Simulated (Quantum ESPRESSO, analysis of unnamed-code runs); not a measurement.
# AlP (F-43m):Al_P (−1/−2), one setting at a time (Quantum ESPRESSO)

Aim: to see which settings move the relaxation energy of charge −2 of Al_P in AlP (F-43m) at charge −1/−2, by how much and at what price.

Plane-wave DFT in Quantum ESPRESSO 7.5 at the zone centre of each supercell, on GBRV ultrasoft potentials unless a row says otherwise, each set-up with its own host cell. Two charge states are relaxed and solved on the line between their minima. Times come from shared hosts of several kinds and count the points of the line alone, without the relaxations, which can cost more. These are calculated values, not measurements.

The structures are local minima reached from one kind of start; other sites or distortions can lie lower, and none is compared here.

## 1. Plane-wave cutoff

Host cell and all else are run anew at each cutoff; differences of energies settle sooner than total energies. 54 host atoms, PBE.

```tsv
cutoff (Ry), host volume an atom (Å³)	ΔQ (amu½ Å)	relaxation, −1 (eV)	relaxation, −2 (eV)	wall time × threads	note
25 (20.86)	1.70	0.206	0.183	4.1 min × 4, 8 points	
31 (20.86)	1.70	0.206	0.183	6.7 min × 4, 10 points	
38 (20.86)	1.70	0.206	0.183	9.6 min × 4, 8 points	
45 (20.86)	1.70	0.206	0.183	11 min × 4, 10 points	
58 (20.86)	1.66	0.200	0.183	19 min × 4, 10 points
```

Against the cutoff it is within about 0.02 eV of the last value from 25 Ry on. The lowest cutoff compared, 25 Ry, is off by 0.000 eV.

## 2. Potentials

Other sets of potentials, each at the cutoff given and in its own relaxed host cell, with the same functional and 54 host atoms.

```tsv
potentials (cutoff in Ry; host volume an atom, Å³)	ΔQ (amu½ Å)	relaxation, −1 (eV)	relaxation, −2 (eV)	wall time × threads	note
JTH 2.0 PBE (36; 20.88)	1.71	0.204	0.179	6.4 min × 4, 8 points	
PseudoDojo 0.4.1 SR PBE standard (44; 20.87)	1.70	0.205	0.180	7.5 min × 4, 8 points	
GBRV 1.5 (45; 20.86)	1.70	0.206	0.183	11 min × 4, 10 points
```

In the relaxation energy of charge −2 the rows differ by up to 0.003 eV. The cutoffs of the other sets were not varied, so one may be too low; that error, in the host cell too, is part of the difference.

## 3. Summary of results

```json
{
 "spread over the cutoffs": "0.000 eV",
 "spread over the potentials at these cutoffs": "0.003 eV"
}
```

Among the rows shown, the relaxation energy of charge −2 spans, largest first: the potentials with their cutoffs (0.003 eV) and the cutoff (0.000 eV). Each range rests on a few rows, one of which can set it, so near ranges are not ranked by this. Relaxation energies come from uncorrected cell energies, and each relaxation had one start from small random displacements, which can miss a deeper distorted minimum. Where a charge stands at the other's structure its level can lie close to the next one and leak into it, which shifts the energy of that end. 3 more set-ups of this series ran and are not shown (cell of 128 atoms, cell of 32 atoms, functional lda): failed, did not pass the tests of state used here, repeated a row, stood alone in its kind, or finished and is held back. With them the ranges can be wider and the order can change.

Measured cost of this study's runs, whether or not they are used above (Quantum ESPRESSO's pw.x), on shared hosts:

| run | level | formula | atoms | charge | k-mesh | cutoff | hardware | runs | wall time |
| --- | --- | --- | --- | --- | --- | --- | --- | --- | --- |
| cell relaxation | PBE | AlP | 2 | 0 | 7×7×7 | 517 eV to 598.6 eV | 4 MPI ranks of Arm Neoverse V1 | 2 | 4.4 to 7.9 s each |
| relaxation of atoms | PBE, spin-polarised | Al14P13 | 54 | -1 | – | 517 eV to 598.6 eV | 4 MPI ranks of Arm Neoverse V1 | 2 | 18 to 26 min each |
| relaxation of atoms | PBE | Al14P13 | 54 | -2 | – | 517 eV to 598.6 eV | 4 MPI ranks of Arm Neoverse V1 | 2 | 4.8 to 7.2 min each |
| SCF | PBE, spin-polarised | Al14P13 | 54 | -1 | – | 517 eV to 598.6 eV | 4 MPI ranks of Arm Neoverse V1 | 8 | 51 s to 2.2 min each |
| SCF | PBE | Al14P13 | 54 | -2 | – | 517 eV to 598.6 eV | 4 MPI ranks of Arm Neoverse V1 | 8 | 28 to 53 s each |
| cell relaxation | PBE | AlP | 2 | 0 | 7×7×7 | 340.1 eV to 789.1 eV | 4 MPI ranks of Arm Neoverse V2 | 5 | 4 to 12 s each |
| relaxation of atoms | PBE, spin-polarised | Al14P13 | 54 | -1 | – | 340.1 eV to 789.1 eV | 4 MPI ranks of Arm Neoverse V2 | 5 | 10 to 39 min each |
| relaxation of atoms | PBE | Al14P13 | 54 | -2 | – | 340.1 eV to 789.1 eV | 4 MPI ranks of Arm Neoverse V2 | 5 | 2.8 to 16 min each |
| SCF | PBE, spin-polarised | Al14P13 | 54 | -1 | – | 340.1 eV to 789.1 eV | 4 MPI ranks of Arm Neoverse V2 | 23 | 30 s to 3.8 min each |
| SCF | PBE | Al14P13 | 54 | -2 | – | 340.1 eV to 789.1 eV | 4 MPI ranks of Arm Neoverse V2 | 23 | 15 to 88 s each |

[Logs are printed without paths, hosts, clocks, repeated set-up lines and the standing remarks that a program may print on its own settings, such as how far it seeks lower states.]

[Hosts, paths, dates, database ids (printed as entryN), source tags and the programs' standing remarks are cut or masked in the printed files.]
